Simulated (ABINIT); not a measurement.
# AlN (P6_3/mmc): G0W0 in ABINIT against the plane-wave cutoff, part 2 of 2

Wanted: the cheapest plane-wave cutoff that holds the gap of AlN (P6_3/mmc).

ABINIT 10.8.3; LDA and many-body steps on it, plane waves. Known limits of the many-body steps: not at the basis limit; coarse k mesh.

So far. Step 5 (Empty states on the mesh, 3×3×2 mesh, 28 bands): On this mesh the gap is 3.299 eV. Step 6 (Screening, 3×3×2 mesh, 24 bands, screening to 106.1 eV): Local fields lower ε∞ by 8 %. On a Γ-centred mesh this coarse the value itself is usually too large, while a short band sum pulls it down.

## Step 8: Screening, 3×3×2 mesh, 24 bands, screening to 106.1 eV

This step: RPA screening on LDA, plane waves, norm-conserving pseudopotentials.

Input file run.abi:

```
acell 3*1.0 Angstrom
rprim 
  3.312115741816 -0.000000000004 0.000000000000
  -1.656057870905 2.868376372688 0.000000000000
  0.000000000000 0.000000000000 4.187563000000
ntypat 2
znucl 13 7
natom 4
typat 1 1 2 2
xred 
  0.333333333333 0.666666666667 0.750000000000
  0.666666666667 0.333333333333 0.250000000000
  0.333333333333 0.666666666667 0.250000000000
  0.666666666667 0.333333333333 0.750000000000
pp_dirpath "pseudos"
pseudos "Al.upf, N.upf"
ecut 29
ngkpt 3 3 2
nshiftk 1
shiftk 0 0 0
kptopt 1
chksymbreak 0
istwfk *1
occopt 1
irdwfk 1
optdriver 3
nband 24
ecuteps 3.9
inclvkb 2
awtr 1
symchi 1
indata_prefix "in"
outdata_prefix "out"
tmpdata_prefix "tmp"
```

Launch:

```
$ OMP_NUM_THREADS=1 mpirun -n 4 abinit run.abi > log
```

Numbers of over 12 decimals in the logs are rounded to 6 here.

The log of the run:

```text
.Version 10.8.3 of ABINIT. v10.8.2 released Aug 2026.

 Symmetries : space group P6_3/m m c (#194); Bravais hP (primitive hexag.)
[... echo of the input left out ...]
== DATASET  1 ==================================================================
-   mpi_nproc: 4, omp_nthreads: 1 (-1 if OMP is not activated)

--- !DatasetInfo
iteration_state: {dtset: 1, }
dimensions: {natom: 4, nkpt: 6, mband: 24, nsppol: 1, nspinor: 1, nspden: 1, mpw: 2036, }
cutoff_energies: {ecut:  29.0, pawecutdg:  -1.0, }
electrons: {nelect:   1.60000000E+01, charge:   0.00000000E+00, occopt:   1.00000000E+00, tsmear:   1.00000000E-02, }

 SCREENING: Calculation of the susceptibility and dielectric matrices

 Based on a program developped by R.W. Godby, V. Olevano, G. Onida, and L. Reining.
 Incorporated in ABINIT by V. Olevano, G.-M. Rignanese, and M. Torrent.
.Using double precision arithmetic ; gwpc =  8

[... cell and pseudopotentials left out ...]
--------------------------------------------------------------------------------

 ==== K-mesh for the wavefunctions ====
 Number of points in the irreducible wedge :     6
[... list of points left out ...]
 Together with 24 symmetry operations and time-reversal symmetry
 yields    18 points in the full Brillouin Zone.

 ==== Q-mesh for the screening function ====
 Number of points in the irreducible wedge :     6
[... list of points left out ...]
 Together with 24 symmetry operations and time-reversal symmetry
 yields    18 points in the full Brillouin Zone.

 setmesh: FFT mesh size selected  =    24x   24x   30
          total number of points  =        17280

 vcoul_init : cutoff-mode = AUXILIARY_FUNCTION
 q-points for optical limit:   1
     1)      0.000010    0.000020    0.000030

- screening: taking advantage of time-reversal symmetry
- Maximum band index for partially occupied states nbvw = 8
- Remaining bands to be divided among processors   nbcw = 16
- Number of bands treated by each node ~4

 Number of electrons calculated from density =   16.0000; Expected =   16.0000
 average of density, n =  0.059596
 r_s =    1.5882
 omega_plasma =   23.5486 [eV]

 calculating chi0 at frequencies [eV] :
  1    0.000000E+00    0.000000E+00
  2    0.000000E+00    2.354864E+01

--------------------------------------------------------------------------------
  q-point number  1        q = ( 0.000000, 0.000000, 0.000000) [r.l.u.]
--------------------------------------------------------------------------------
[... chi0 elements left out ...]
 For q-point:  0.000010 0.000020 0.000030
  dielectric constant =   4.8286
  dielectric constant without local fields =   5.2400

  Average fulfillment of the sum rule on Im[epsilon] for q-point    1 :     30.40  [%]
[... wings left out ...]
  q-point number  2        q = ( 0.333333, 0.000000, 0.000000) [r.l.u.]
--------------------------------------------------------------------------------
[... chi0 elements left out ...]
  Average fulfillment of the sum rule on Im[epsilon] for q-point    2 :     48.94  [%]

 [... 4 further q-points ...]
```

It took 2.3 s on 4 MPI ranks of Arm Neoverse V2, shared host; peak memory 0.1 GiB; 8.7 s of CPU time.

Numbers from this step:

- ε∞ with local fields, on this mesh, along the program's q direction: 4.829
- the same without local fields: 5.24
- plasma frequency: 23.55 eV
- plane waves in the screening matrix: 97

## Step 9: 29 Ha

The self-energy is evaluated for the states that the input lists, and the levels follow from it, in one-shot runs by the linearised quasiparticle equation.

This step: G0W0 on LDA, plane waves, norm-conserving pseudopotentials.

Edit run.abi of step 8 so:

```diff
@@ -25,8 +25,15 @@
 irdwfk 1
-optdriver 3
+optdriver 4
 nband 24
+gwcalctyp 0
+ecutsigx 29
+symsigma 1
+nkptgw 1
+kptgw 
+  0.0000000000 0.0000000000 0.0000000000
+bdgw 
+  6 10
 ecuteps 3.9
-inclvkb 2
-awtr 1
-symchi 1
+irdscr 1
+ppmodel 1
 indata_prefix "in"
```

The log of the run:

```text
.Version 10.8.3 of ABINIT. v10.8.2 released Aug 2026.

 Symmetries : space group P6_3/m m c (#194); Bravais hP (primitive hexag.)
[... echo of the input left out ...]
== DATASET  1 ==================================================================
-   mpi_nproc: 4, omp_nthreads: 1 (-1 if OMP is not activated)

--- !DatasetInfo
iteration_state: {dtset: 1, }
dimensions: {natom: 4, nkpt: 6, mband: 24, nsppol: 1, nspinor: 1, nspden: 1, mpw: 2036, }
cutoff_energies: {ecut:  29.0, pawecutdg:  -1.0, }
electrons: {nelect:   1.60000000E+01, charge:   0.00000000E+00, occopt:   1.00000000E+00, tsmear:   1.00000000E-02, }

 SIGMA: Calculation of the GW corrections

 Based on a program developped by R.W. Godby, V. Olevano, G. Onida, and L. Reining.
 Incorporated in ABINIT by V. Olevano, G.-M. Rignanese, and M. Torrent.
.Using double precision arithmetic ; gwpc =  8

[... cell and pseudopotentials left out ...]
--------------------------------------------------------------------------------

 ==== K-mesh for the wavefunctions ====
 Number of points in the irreducible wedge :     6
[... list of points left out ...]
 Together with 24 symmetry operations and time-reversal symmetry
 yields    18 points in the full Brillouin Zone.

 ==== Q-mesh for screening function ====
 Number of points in the irreducible wedge :     6
[... list of points left out ...]
 Together with 24 symmetry operations and time-reversal symmetry
 yields    18 points in the full Brillouin Zone.

 vcoul_init : cutoff-mode = AUXILIARY_FUNCTION
 q-points for optical limit:   1
     1)      0.000010    0.000020    0.000030
 setmesh: FFT mesh size selected  =    27x   27x   40
          total number of points  =        29160

 Number of electrons calculated from density =   16.0000; Expected =   16.0000
[...]
number of q-points in IBZ                           6
 number of symmetry operations                      24
 number of k-points in BZ                           18
 number of q-points in BZ                           18
 number of frequencies for dSigma/dE                 9
 frequency step for dSigma/dE [eV]                0.25
 number of omega for Sigma on real axis              0
 max omega for Sigma on real axis  [eV]           0.00
 zcut for avoiding poles [eV]                     0.10

 EPSILON^-1 parameters (SCR file):
 dimension of the eps^-1 matrix on file             97
 dimension of the eps^-1 matrix used                97
 number of plane-waves for wavefunctions          2005
 number of bands                                    24
 number of q-points in IBZ                           6
 number of frequencies                               2
 number of real frequencies                          1
 number of imag frequencies                          1

 matrix elements of self-energy operator (all in [eV])

 Perturbative Calculation

--- !SelfEnergy_ee
iteration_state: {dtset: 1, }
kpoint     : [   0.000,    0.000,    0.000, ]
spin       : 1
KS_gap     :    3.295
QP_gap     :    4.484
Delta_QP_KS:    1.189
data: !SigmaeeData |
     Band     E0 <VxcDFT>   SigX SigC(E0)      Z dSigC/dE  Sig(E)    E-E0       E
        6   5.878 -16.545 -20.602   4.132   0.797  -0.255 -16.485   0.060   5.938
        7   5.878 -16.545 -20.602   4.132   0.797  -0.255 -16.485   0.060   5.938
        8   7.477 -17.367 -20.907   3.876   0.799  -0.251 -17.098   0.269   7.746
        9  10.772 -12.540  -7.614  -3.158   0.825  -0.212 -11.082   1.458  12.230
       10  11.740 -10.530  -5.315  -3.360   0.838  -0.193  -8.975   1.555  13.295

== END DATASET(S) ==============================================================
================================================================================

 -outvars: echo values of variables after computation  --------
           etotal      0.0000000000E+00
            nband          24
             nkpt           6
          spgroup         194
 [... the other variables as echoed above ...]

 Calculation completed.
```

Elapsed: 1.8 s, on 4 MPI ranks; peak memory 0.09 GiB.

This step gave:

* G0W0 gap on the points computed: 4.484 eV
* starting gap on the mesh: 3.295 eV
* k of the valence top: 0, 0, 0
* k of the conduction bottom: 0, 0, 0
* Z at the valence top: 0.799
* Z at the conduction bottom: 0.825
* least direct G0W0 gap on the computed points: 4.484 eV

The gap on the mesh goes from 3.29 eV to 4.48 eV, a correction of +1.19 eV.

## Step 10: Screening, 3×3×2 mesh, 24 bands, screening to 106.1 eV

This step: RPA screening on LDA, plane waves, norm-conserving pseudopotentials.

Edit run.abi of step 9 so:

```diff
@@ -16,3 +16,3 @@
 pseudos "Al.upf, N.upf"
-ecut 29
+ecut 36
 ngkpt 3 3 2
@@ -25,15 +25,8 @@
 irdwfk 1
-optdriver 4
+optdriver 3
 nband 24
-gwcalctyp 0
-ecutsigx 29
-symsigma 1
-nkptgw 1
-kptgw 
-  0.0000000000 0.0000000000 0.0000000000
-bdgw 
-  6 10
 ecuteps 3.9
-irdscr 1
-ppmodel 1
+inclvkb 2
+awtr 1
+symchi 1
 indata_prefix "in"
```

The log of the run:

```text
.Version 10.8.3 of ABINIT. v10.8.2 released Aug 2026.

 Symmetries : space group P6_3/m m c (#194); Bravais hP (primitive hexag.)
[... echo of the input left out ...]
== DATASET  1 ==================================================================
-   mpi_nproc: 4, omp_nthreads: 1 (-1 if OMP is not activated)

--- !DatasetInfo
iteration_state: {dtset: 1, }
dimensions: {natom: 4, nkpt: 6, mband: 24, nsppol: 1, nspinor: 1, nspden: 1, mpw: 2794, }
cutoff_energies: {ecut:  36.0, pawecutdg:  -1.0, }
[...]
--------------------------------------------------------------------------------
[... chi0 elements left out ...]
 For q-point:  0.000010 0.000020 0.000030
  dielectric constant =   4.8214
  dielectric constant without local fields =   5.2320

  Average fulfillment of the sum rule on Im[epsilon] for q-point    1 :     30.39  [%]
[... wings left out ...]
  q-point number  2        q = ( 0.333333, 0.000000, 0.000000) [r.l.u.]
--------------------------------------------------------------------------------
[... chi0 elements left out ...]
  Average fulfillment of the sum rule on Im[epsilon] for q-point    2 :     48.86  [%]

 [... 4 further q-points ...]
```

Elapsed: 2.4 s, on 4 MPI ranks; peak memory 0.1 GiB; 9.4 s of CPU time.

Numbers from this step:

```yaml
eps_infinity_with_local_fields_on_this_mesh_along_the_program_s_q_direction: 4.821
the_same_without_local_fields: 5.232
plasma_frequency: 23.55 eV
plane_waves_in_the_screening_matrix: 97
```

## Step 11: 36 Ha

This step: G0W0 on LDA, plane waves, norm-conserving pseudopotentials.

Edit run.abi of step 10 so:

```diff
@@ -25,8 +25,15 @@
 irdwfk 1
-optdriver 3
+optdriver 4
 nband 24
+gwcalctyp 0
+ecutsigx 36
+symsigma 1
+nkptgw 1
+kptgw 
+  0.0000000000 0.0000000000 0.0000000000
+bdgw 
+  6 10
 ecuteps 3.9
-inclvkb 2
-awtr 1
-symchi 1
+irdscr 1
+ppmodel 1
 indata_prefix "in"
```

The log of the run:

```text
.Version 10.8.3 of ABINIT. v10.8.2 released Aug 2026.

 Symmetries : space group P6_3/m m c (#194); Bravais hP (primitive hexag.)
[... echo of the input left out ...]
== DATASET  1 ==================================================================
-   mpi_nproc: 4, omp_nthreads: 1 (-1 if OMP is not activated)

--- !DatasetInfo
iteration_state: {dtset: 1, }
dimensions: {natom: 4, nkpt: 6, mband: 24, nsppol: 1, nspinor: 1, nspden: 1, mpw: 2794, }
cutoff_energies: {ecut:  36.0, pawecutdg:  -1.0, }
[...]
8   7.479 -17.371 -20.916   3.877   0.799  -0.251 -17.106   0.265   7.744
        9  10.777 -12.544  -7.617  -3.157   0.825  -0.212 -11.085   1.459  12.236
       10  11.740 -10.531  -5.315  -3.359   0.838  -0.193  -8.975   1.556  13.295

== END DATASET(S) ==============================================================
================================================================================

 -outvars: echo values of variables after computation  --------
           etotal      0.0000000000E+00
            nband          24
             nkpt           6
          spgroup         194
 [... the other variables as echoed above ...]

 Calculation completed.
```

Wall time 2 s (4 MPI ranks); peak memory 0.11 GiB.

This step gave:

```
G0W0 gap on the points computed              : 4.492 eV
starting gap on the mesh                     : 3.298 eV
k of the valence top                         : 0, 0, 0
k of the conduction bottom                   : 0, 0, 0
least direct G0W0 gap on the computed points : 4.492 eV
```

Against the run before, the gap moves by +0.008 eV.

## Step 12: Screening, 3×3×2 mesh, 24 bands, screening to 106.1 eV

This step: RPA screening on LDA, plane waves, norm-conserving pseudopotentials.

Edit run.abi of step 11 so:

```diff
@@ -16,3 +16,3 @@
 pseudos "Al.upf, N.upf"
-ecut 36
+ecut 45
 ngkpt 3 3 2
@@ -25,15 +25,8 @@
 irdwfk 1
-optdriver 4
+optdriver 3
 nband 24
-gwcalctyp 0
-ecutsigx 36
-symsigma 1
-nkptgw 1
-kptgw 
-  0.0000000000 0.0000000000 0.0000000000
-bdgw 
-  6 10
 ecuteps 3.9
-irdscr 1
-ppmodel 1
+inclvkb 2
+awtr 1
+symchi 1
 indata_prefix "in"
```

The log of the run:

```text
.Version 10.8.3 of ABINIT. v10.8.2 released Aug 2026.

 Symmetries : space group P6_3/m m c (#194); Bravais hP (primitive hexag.)
[... echo of the input left out ...]
== DATASET  1 ==================================================================
-   mpi_nproc: 4, omp_nthreads: 1 (-1 if OMP is not activated)

--- !DatasetInfo
iteration_state: {dtset: 1, }
dimensions: {natom: 4, nkpt: 6, mband: 24, nsppol: 1, nspinor: 1, nspden: 1, mpw: 3900, }
cutoff_energies: {ecut:  45.0, pawecutdg:  -1.0, }
[...]
--------------------------------------------------------------------------------
[... chi0 elements left out ...]
 For q-point:  0.000010 0.000020 0.000030
  dielectric constant =   4.8208
  dielectric constant without local fields =   5.2313

  Average fulfillment of the sum rule on Im[epsilon] for q-point    1 :     30.39  [%]
[... wings left out ...]
  q-point number  2        q = ( 0.333333, 0.000000, 0.000000) [r.l.u.]
--------------------------------------------------------------------------------
[... chi0 elements left out ...]
  Average fulfillment of the sum rule on Im[epsilon] for q-point    2 :     48.87  [%]

 [... 4 further q-points ...]
```

Elapsed: 2.5 s, on 4 MPI ranks; peak memory 0.12 GiB.

Numbers from this step:

```yaml
eps_infinity_with_local_fields_on_this_mesh_along_the_program_s_q_direction: 4.821
the_same_without_local_fields: 5.231
plasma_frequency: 23.55 eV
plane_waves_in_the_screening_matrix: 97
```

## Step 13: 45 Ha

This step: G0W0 on LDA, plane waves, norm-conserving pseudopotentials.

Edit run.abi of step 12 so:

```diff
@@ -25,8 +25,15 @@
 irdwfk 1
-optdriver 3
+optdriver 4
 nband 24
+gwcalctyp 0
+ecutsigx 45
+symsigma 1
+nkptgw 1
+kptgw 
+  0.0000000000 0.0000000000 0.0000000000
+bdgw 
+  6 10
 ecuteps 3.9
-inclvkb 2
-awtr 1
-symchi 1
+irdscr 1
+ppmodel 1
 indata_prefix "in"
```

The log of the run:

```text
.Version 10.8.3 of ABINIT. v10.8.2 released Aug 2026.

 Symmetries : space group P6_3/m m c (#194); Bravais hP (primitive hexag.)
[... echo of the input left out ...]
== DATASET  1 ==================================================================
-   mpi_nproc: 4, omp_nthreads: 1 (-1 if OMP is not activated)

--- !DatasetInfo
iteration_state: {dtset: 1, }
dimensions: {natom: 4, nkpt: 6, mband: 24, nsppol: 1, nspinor: 1, nspden: 1, mpw: 3900, }
cutoff_energies: {ecut:  45.0, pawecutdg:  -1.0, }
[...]
8   7.478 -17.371 -20.917   3.876   0.799  -0.251 -17.107   0.264   7.743
        9  10.777 -12.544  -7.618  -3.157   0.825  -0.212 -11.085   1.459  12.236
       10  11.739 -10.531  -5.315  -3.359   0.838  -0.193  -8.975   1.556  13.295

== END DATASET(S) ==============================================================
================================================================================

 -outvars: echo values of variables after computation  --------
           etotal      0.0000000000E+00
            nband          24
             nkpt           6
          spgroup         194
 [... the other variables as echoed above ...]

 Calculation completed.
```

Elapsed: 2 s, on 4 MPI ranks; peak memory 0.11 GiB; 7.7 s of CPU time.

Numbers from this step:

- G0W0 gap on the points computed: 4.493 eV
- starting gap on the mesh: 3.299 eV
- k of the valence top: 0, 0, 0
- k of the conduction bottom: 0, 0, 0
- least direct G0W0 gap on the computed points: 4.493 eV

Against the run before, the gap moves by +0.001 eV.

## Step 14: The runs together

Times are wall times on 4 MPI ranks of Arm Neoverse V2, shared host, good to a factor of about two. A run's time includes the screening step that it read.

| run | mesh | bands | screening cutoff (eV) | DFT gap (eV) | gap on the mesh (eV) | direct (eV) | ε∞ used | time |
| --- | --- | --- | --- | --- | --- | --- | --- | --- |
| 22 Ha | 3×3×2 | 24 | 106.1 | 3.227 | 4.405 | 4.405 | 4.89 | 3.8 s |
| 29 Ha | 3×3×2 | 24 | 106.1 | 3.295 | 4.484 | 4.484 | 4.83 | 4.1 s |
| 36 Ha | 3×3×2 | 24 | 106.1 | 3.298 | 4.492 | 4.492 | 4.82 | 4.4 s |
| 45 Ha | 3×3×2 | 24 | 106.1 | 3.299 | 4.493 | 4.493 | 4.82 | 4.5 s |

## Step 15: What came out

```json
{
  "22 Ha": "4.405 eV",
  "29 Ha": "4.484 eV",
  "36 Ha": "4.492 eV",
  "45 Ha": "4.493 eV",
  "known limits": "not at the basis limit; coarse k mesh"
}
```

In words: The setting moved: plane-wave cutoff. From 22 Ha to 45 Ha the gap moves by +0.09 eV. It holds to 0.03 eV from 29 Ha on. Bands and screening cutoff are coupled, so a series along one setting does not show full convergence. Bands and cutoff are finite, so the gap is not at the basis limit. The miss can reach some tenths of an eV and take either sign; the mesh is an error of its own. In the G0W0 runs levels were corrected at 1 k point alone, so a gap called «on the mesh» is the least over those, and an edge elsewhere would be missed. The 3×3×2 mesh is coarse for this cell, which bears on the long-range parts of exchange and screening.

[Paths, hosts, dates, memory and timing lines, banners, echoed tables and standing remarks are left out of the program output.]

[Logs are printed without paths, hosts, clocks, repeated set-up lines and the standing remarks that a program may print on its own settings, such as how far it seeks lower states.]

[Runs of the session that timed out or met a known fault of the program may be left out.]

[Hosts, paths, dates, database ids (printed as entryN), source tags and the programs' standing remarks are cut or masked in the printed files.]

[G0W0 gaps are taken among the corrected bands and points alone; a level outside them can change the order at an edge.]

[Where the unnamed code stands beside ABINIT at settings called matched, ABINIT's density can come from a denser mesh and the files from another edition; pairs whose starting gaps differed by over 0.03 eV were left out, so agreement reads better than it is.]
